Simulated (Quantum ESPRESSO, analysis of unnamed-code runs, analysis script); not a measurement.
# Where Li_Zn puts its levels in ZnO (P6_3mc) (Quantum ESPRESSO)

Aim: transition levels and formation energies of Li_Zn in ZnO (P6_3mc), from a cell of 72 host atoms with 1 Zn taken out and 1 Li put in.

Main program and level: Quantum ESPRESSO 7.5; Quantum ESPRESSO plane-wave DFT, PBEsol, GBRV 1.5 PBEsol potentials.

## Step 1: Starting point

The cell holds 72 atoms: 35 Zn, 36 O and 1 Li. Its edges and angles: a = 9.709 Å, b = 9.709 Å, c = 10.443 Å, α = 90.0°, β = 90.0°, γ = 120.0°. It derives from ZnO (space group P6_3mc). Nearest the centre at fractional (0.444, 0.556, 0.500): Li38 at 0.00 Å, O43 at 1.97 Å, O11 at 1.97 Å, O35 at 1.97 Å, O40 at 1.98 Å, Zn45 at 3.21 Å, Zn41 at 3.21 Å, Zn9 at 3.21 Å.

Structure file:

```
CELL_PARAMETERS angstrom
9.70866 0.00000 0.00000
-4.85433 8.40794 0.00000
0.00000 0.00000 10.44306
ATOMIC_POSITIONS crystal
Zn 0.22222 0.11111 0.25030
Zn 0.11111 0.22222 0.00030
O 0.22222 0.11111 0.43986
O 0.11111 0.22222 0.18986
Zn 0.22222 0.11111 0.75030
Zn 0.11111 0.22222 0.50030
O 0.22222 0.11111 0.93986
O 0.11111 0.22222 0.68986
Zn 0.22222 0.44444 0.25030
Zn 0.11111 0.55556 0.00030
O 0.22222 0.44444 0.43986
O 0.11111 0.55556 0.18986
Zn 0.22222 0.44444 0.75030
Zn 0.11111 0.55556 0.50030
O 0.22222 0.44444 0.93986
O 0.11111 0.55556 0.68986
Zn 0.22222 0.77778 0.25030
Zn 0.11111 0.88889 0.00030
O 0.22222 0.77778 0.43986
O 0.11111 0.88889 0.18986
Zn 0.22222 0.77778 0.75030
Zn 0.11111 0.88889 0.50030
O 0.22222 0.77778 0.93986
O 0.11111 0.88889 0.68986
Zn 0.55556 0.11111 0.25030
Zn 0.44444 0.22222 0.00030
O 0.55556 0.11111 0.43986
O 0.44444 0.22222 0.18986
Zn 0.55556 0.11111 0.75030
Zn 0.44444 0.22222 0.50030
O 0.55556 0.11111 0.93986
O 0.44444 0.22222 0.68986
Zn 0.55556 0.44444 0.25030
Zn 0.44444 0.55556 0.00030
O 0.55556 0.44444 0.43986
O 0.44444 0.55556 0.18986
Zn 0.55556 0.44444 0.75030
Li 0.44444 0.55556 0.50030
O 0.55556 0.44444 0.93986
O 0.44444 0.55556 0.68986
Zn 0.55556 0.77778 0.25030
Zn 0.44444 0.88889 0.00030
O 0.55556 0.77778 0.43986
O 0.44444 0.88889 0.18986
Zn 0.55556 0.77778 0.75030
Zn 0.44444 0.88889 0.50030
O 0.55556 0.77778 0.93986
O 0.44444 0.88889 0.68986
Zn 0.88889 0.11111 0.25030
Zn 0.77778 0.22222 0.00030
O 0.88889 0.11111 0.43986
O 0.77778 0.22222 0.18986
Zn 0.88889 0.11111 0.75030
Zn 0.77778 0.22222 0.50030
O 0.88889 0.11111 0.93986
O 0.77778 0.22222 0.68986
Zn 0.88889 0.44444 0.25030
Zn 0.77778 0.55556 0.00030
O 0.88889 0.44444 0.43986
O 0.77778 0.55556 0.18986
Zn 0.88889 0.44444 0.75030
Zn 0.77778 0.55556 0.50030
O 0.88889 0.44444 0.93986
O 0.77778 0.55556 0.68986
Zn 0.88889 0.77778 0.25030
Zn 0.77778 0.88889 0.00030
O 0.88889 0.77778 0.43986
O 0.77778 0.88889 0.18986
Zn 0.88889 0.77778 0.75030
Zn 0.77778 0.88889 0.50030
O 0.88889 0.77778 0.93986
O 0.77778 0.88889 0.68986
```

Screening for the image-charge correction: ε∞ = (6.13, 6.13, 5.77) along x, y and z, ε0 = (11.05, 11.05, 11.43) along x, y and z, from a response run on this crystal (DFPT, PBEsol, ph.x of Quantum ESPRESSO) at that run's own cell.

The cell's shortest repeat is 9.7 Å.

## Step 2: Quantum ESPRESSO: the charge states

Each charge needs its own total energy at its own relaxed structure. These runs start from structures relaxed at a lower cutoff in the same cell. A uniform background keeps charged cells neutral.

Method: Quantum ESPRESSO plane-wave DFT, PBEsol, GBRV 1.5 PBEsol potentials. One state in full; the table below says how the others differ.

pw.in

```
&CONTROL
  calculation = 'relax'
  prefix = 'pwscf'
  outdir = './tmp'
  pseudo_dir = './pseudo'
  tprnfor = .true.
  disk_io = 'low'
  nstep = 70
  forc_conv_thr = 0.00097
  etot_conv_thr = 0.0001
/
&SYSTEM
  ibrav = 0
  nat = 72
  ntyp = 3
  ecutwfc = 40
  ecutrho = 324
  nbnd = 464
  occupations = 'fixed'
  tot_charge = -1
  nosym = .true.
/
&ELECTRONS
  conv_thr = 7d-08
  electron_maxstep = 100
  mixing_beta = 0.5
/
&IONS
  ion_dynamics = 'bfgs'
/
ATOMIC_SPECIES
Zn    65.3800 zn_pbesol_v1.uspp.F.UPF
O     15.9990 o_pbesol_v1.2.uspp.F.UPF
Li     6.9400 li_pbesol_v1.4.uspp.F.UPF
CELL_PARAMETERS angstrom
   9.7086586227    0.0000000000    0.0000000000
  -4.8543293115    8.4079449831    0.0000000000
   0.0000000000    0.0000000000   10.4430561524
ATOMIC_POSITIONS crystal
Zn     0.2227028882    0.1123618707    0.2510607700
Zn     0.1112805523    0.2228416242    0.0004622706
[... 6 atom lines left out ...]
Zn     0.2245072782    0.4457836727    0.2543413532
[... 1 atom line left out ...]
O      0.2231531323    0.4449299164    0.4399872220
[... 1 atom line left out ...]
Zn     0.2265992516    0.4466078812    0.7478420701
[... 19 atom lines left out ...]
Zn     0.5553096878    0.4453856877    0.2546585405
[... 1 atom line left out ...]
O      0.5559556568    0.4445909224    0.4404121440
[... 1 atom line left out ...]
Zn     0.5532722358    0.4460462338    0.7461492455
Li     0.4449970638    0.5544104163    0.5009235023
[... 1 atom line left out ...]
O      0.4444797267    0.5558083981    0.6904648526
Zn     0.5545558167    0.7745480532    0.2544629446
[... 1 atom line left out ...]
O      0.5550791631    0.7754465352    0.4400561063
[... 1 atom line left out ...]
Zn     0.5542415479    0.7740804078    0.7475300902
Zn     0.4463333909    0.8842049754    0.4991288516
[... 25 atom lines left out ...]
O      0.7787803137    0.8893451095    0.6905459819
K_POINTS crystal
1
0.25 0.25 0.25 1.0
```

pp_potential.in

```
&INPUTPP
  prefix = 'pwscf'
  outdir = './tmp'
  filplot = 'potential.dat'
  plot_num = 11
/
&PLOT
  nfile = 1
  filepp(1) = 'potential.dat'
  iflag = 3
  output_format = 6
  fileout = 'potential.cube'
/
```

The run is started by

```
OMP_NUM_THREADS=1 mpirun -n 4 pw.x -in pw.in > pw.out
OMP_NUM_THREADS=1 mpirun -n 4 pp.x -in pp_potential.in > pp_potential.out
```

The log of the run:

```text
[shortened: banners, details of potentials and solvers, and blank lines are left out]
     one sub-group per band group will be used
     scalapack distributed-memory algorithm (size of sub-group:  2*  2 procs)
     bravais-lattice index     =            0
     lattice parameter (alat)  =      18.3467  a.u.
     unit-cell volume          =    5752.7209 (a.u.)^3
     number of atoms/cell      =           72
     number of atomic types    =            3
     number of electrons       =       920.00
     number of Kohn-Sham states=          464
     kinetic-energy cutoff     =      40.0000  Ry
     charge density cutoff     =     324.0000  Ry
     scf convergence threshold =      7.0E-08
     mixing beta               =       0.5000
     number of iterations used =            8  plain     mixing
     energy convergence thresh.=      1.0E-04
     force convergence thresh. =      9.7E-04
     Exchange-correlation= SLA  PW   PSX  PSC
                           (   1   4  10   8   0   0   0)
     nstep                     =           70
     crystal axes: (cart. coord. in units of alat)
               a(1) = (   1.000000   0.000000   0.000000 )
               a(2) = (  -0.500000   0.866025   0.000000 )
               a(3) = (   0.000000   0.000000   1.075644 )
     PseudoPot. # 1 for Zn read from file:
     zn_pbesol_v1.uspp.F.UPF
     Pseudo is Ultrasoft, Zval = 20.0
[...]
PseudoPot. # 2 for O  read from file:
     o_pbesol_v1.2.uspp.F.UPF
     Pseudo is Ultrasoft + core correction, Zval =  6.0
[...]
PseudoPot. # 3 for Li read from file:
     li_pbesol_v1.4.uspp.F.UPF
     Pseudo is Ultrasoft, Zval =  3.0
[...]
total energy              =  -17319.82067424 Ry
     estimated scf accuracy    <       0.00000028 Ry
     iteration # 11     ecut=    40.00 Ry     beta= 0.50
[...]
k = 0.2500 0.4330 0.2324 ( 24573 PWs)   bands (ev):
[...]
highest occupied, lowest unoccupied level (ev):     8.3413   10.6971
!    total energy              =  -17319.82067427 Ry
     estimated scf accuracy    <       0.00000006 Ry
[...]
convergence has been achieved in  11 iterations
     Forces acting on atoms (cartesian axes, Ry/au):
     atom    1 type  1   force =     0.00082338    0.00013322    0.00009009
[...]
Total force =     0.008462     Total SCF correction =     0.001630
[...]
number of scf cycles    =   1
     number of bfgs steps    =   0
     energy             new  =  -17319.8206742709 Ry
     new trust radius        =       0.0022049774 bohr
[...]
ATOMIC_POSITIONS (crystal)
Zn               0.2227519593        0.1123702550        0.2510653349
[...]
Self-consistent Calculation
[...]
k = 0.2500 0.4330 0.2324 ( 24573 PWs)   bands (ev):
[...]
highest occupied, lowest unoccupied level (ev):     8.3402   10.6980
!    total energy              =  -17319.82083531 Ry
[...]
convergence has been achieved in   7 iterations
     Forces acting on atoms (cartesian axes, Ry/au):
     atom    1 type  1   force =     0.00029432   -0.00035969   -0.00016679
[...]
Total force =     0.003728     Total SCF correction =     0.000065
[...]
bfgs converged in   4 scf cycles and   3 bfgs steps
[...]
End of BFGS Geometry Optimization
     Final energy             =  -17319.8208353058 Ry
[...]
ATOMIC_POSITIONS (crystal)
Zn               0.2228673950        0.1123637923        0.2510669101
[...]
JOB DONE.
```

Wall time 14 min (4 MPI ranks of Arm Neoverse V2, shared host); peak memory 3 GiB; 58 min of CPU time.

The runs, on 4 MPI ranks of Arm Neoverse V2, shared host:

```csv
charge,moment held (μB),k-points,occupations,outcome,force calls,largest force component (eV/Å),time
−1,no spin,"one point at (¼, ¼, ¼)",fixed,converged,4,0.023,14 min
0,1,"one point at (¼, ¼, ¼)",fixed,converged,5,0.022,40 min
```

## Step 3: Corrections and levels

A charged cell interacts with its periodic copies and the background. The energy of a point charge, screened by the host's static dielectric constant, removes the leading part. The potential at far atoms (Gaussian weight of 0.7 Å), less the host's and less the model's, gives a shift, which enters times the charge.

The host is the defect-free supercell at the same k-points; band edges come from the unit cell, dense mesh. Chemical potentials: Li (bcc), O (O2 molecule) and Zn (hcp), in the same program.

Quantum ESPRESSO, by state, in eV:

```csv
charge,moment (μB),"energy over the host, electrons at the valence top",point-charge term,shift at far sites,its spread,correction
−1,0,6080.13,0.193,-0.194,0.037,0.387
0,1,6080.55,0.000,-0.257,0.036,0.000
```

Potentials at atomic sites for charge −1, some of the atoms:

```csv
atom,"distance from the model charge, at the starting site (Å)",potential less the host's (eV),point-charge model (eV)
O43,1.957,0.565,0.283
Zn41,3.158,-0.132,0.049
Zn46,3.184,-0.117,0.056
Zn62,3.204,-0.121,0.054
O32,3.798,-0.218,-0.003
O72,3.803,-0.206,-0.003
Zn69,4.553,-0.297,-0.046
O12,4.583,-0.197,-0.052
O15,4.953,-0.216,-0.059
Zn25,5.578,-0.282,-0.061
Zn61,5.586,-0.285,-0.061
O71,5.920,-0.282,-0.088
Zn2,6.139,-0.304,-0.085
O52,6.471,-0.247,-0.081
Zn18,7.658,-0.336,-0.101
```

Levels between the charges obtained, the lowest state of each, in eV from the valence top:

```csv
level,corrected,uncorrected
(0/−1),-0.033,-0.420
```

Limit set by the element alone; other compounds of these elements are not counted. Chemical potentials from the elements' reference states: O 0.00 eV, Zn -2.95 eV, Li 0.00 eV. Formation energy by charge state (O-rich; gap 0.72 eV):

```csv
charge,at valence top (eV),at conduction bottom (eV),correction included (eV)
0,-2.38,-2.38,0.00
−1,-2.41,-3.13,0.39
```

```csv
Fermi level (eV),lowest formation energy (eV)
0.00,-2.41
0.06,-2.48
0.13,-2.54
0.19,-2.61
0.26,-2.67
0.32,-2.74
0.39,-2.80
0.46,-2.87
0.52,-2.93
0.59,-3.00
0.65,-3.06
0.72,-3.13
```

Limit set by the element alone; other compounds of these elements are not counted. Chemical potentials from the elements' reference states: Zn 0.00 eV, O -2.95 eV, Li 0.00 eV. Formation energy by charge state (Zn-rich; gap 0.72 eV):

```csv
charge,at valence top (eV),at conduction bottom (eV),correction included (eV)
0,0.57,0.57,0.00
−1,0.53,-0.18,0.39
```

```csv
Fermi level (eV),lowest formation energy (eV)
0.00,0.53
0.06,0.47
0.13,0.40
0.19,0.34
0.26,0.27
0.32,0.21
0.39,0.14
0.46,0.08
0.52,0.01
0.59,-0.05
0.65,-0.12
0.72,-0.18
```

## Step 4: Outcome

```yaml
gap_of_the_host: 0.72 eV
formation_energy_at_charge_minus_1_fermi_level_at_the_valence_top_the_exchanged_atoms_from_their_elements: 0.53 eV
```

**Reading.** With Quantum ESPRESSO, Li_Zn has no stable level inside the gap between charges −1 and 0, with (0/−1) at -0.03 (just under the valence top) eV from the valence top, in a gap of 0.72 eV (charges −1 to 0 were run). The largest correction, 0.387 eV at charge −1, is 0.193 eV from the point charge and 0.194 eV from the shift. Of the steps between neighbouring charges, (0/−1) (-0.03 eV) lies outside the gap. Where such a step puts a carrier into a host band, it costs more at these k-points than at the band edge (no band-filling term is applied), and its value means little; where the carrier stays bound, the too small gap or a large relaxation puts the step outside. (0/−1) lies within 0.14 eV of a band edge, inside the error of the method. At charge 0 the farther half of the atoms holds 41 % of the site moments, so the unpaired carrier is spread over the cell. At charge 0 the lowest empty level stands within 0.1 eV of the host's valence top or under it, so that hole isn't clearly bound. Under O-rich conditions the lowest formation energy of the charges run is negative for Fermi levels from 0.00 to 0.72 eV. Under Zn-rich conditions the lowest formation energy of the charges run is negative for Fermi levels from 0.53 to 0.72 eV. The foreign element is taken from its own standard phase; compounds that it forms with the host's elements would lower its chemical potential, for oxides and fluorides by several eV, and raise these energies as much. Where the chemical potentials rest on the O2 molecule, as in the limit rich in that element, it is taken at 0 K, with no correction of the binding and no zero-point energy. Limits: one k-point off the zone centre stands for the whole zone; the host was not tested for a distortion of lower energy; PBEsol makes the gap too small and tends to spread out bound carriers.

[Logs are printed without paths, hosts, clocks, repeated set-up lines and the standing remarks that a program may print on its own settings, such as how far it seeks lower states.]

[Hosts, paths, dates, database ids (printed as entryN), source tags and the programs' standing remarks are cut or masked in the printed files.]

[Where a table of states has a column of steps, it counts the stored structures, which are thinned; the runs took as many ionic steps or more.]

[For some hosts the program warned that the k-mesh of the response run may be too coarse for force constants and the static dielectric constant; such warnings are not shown here.]
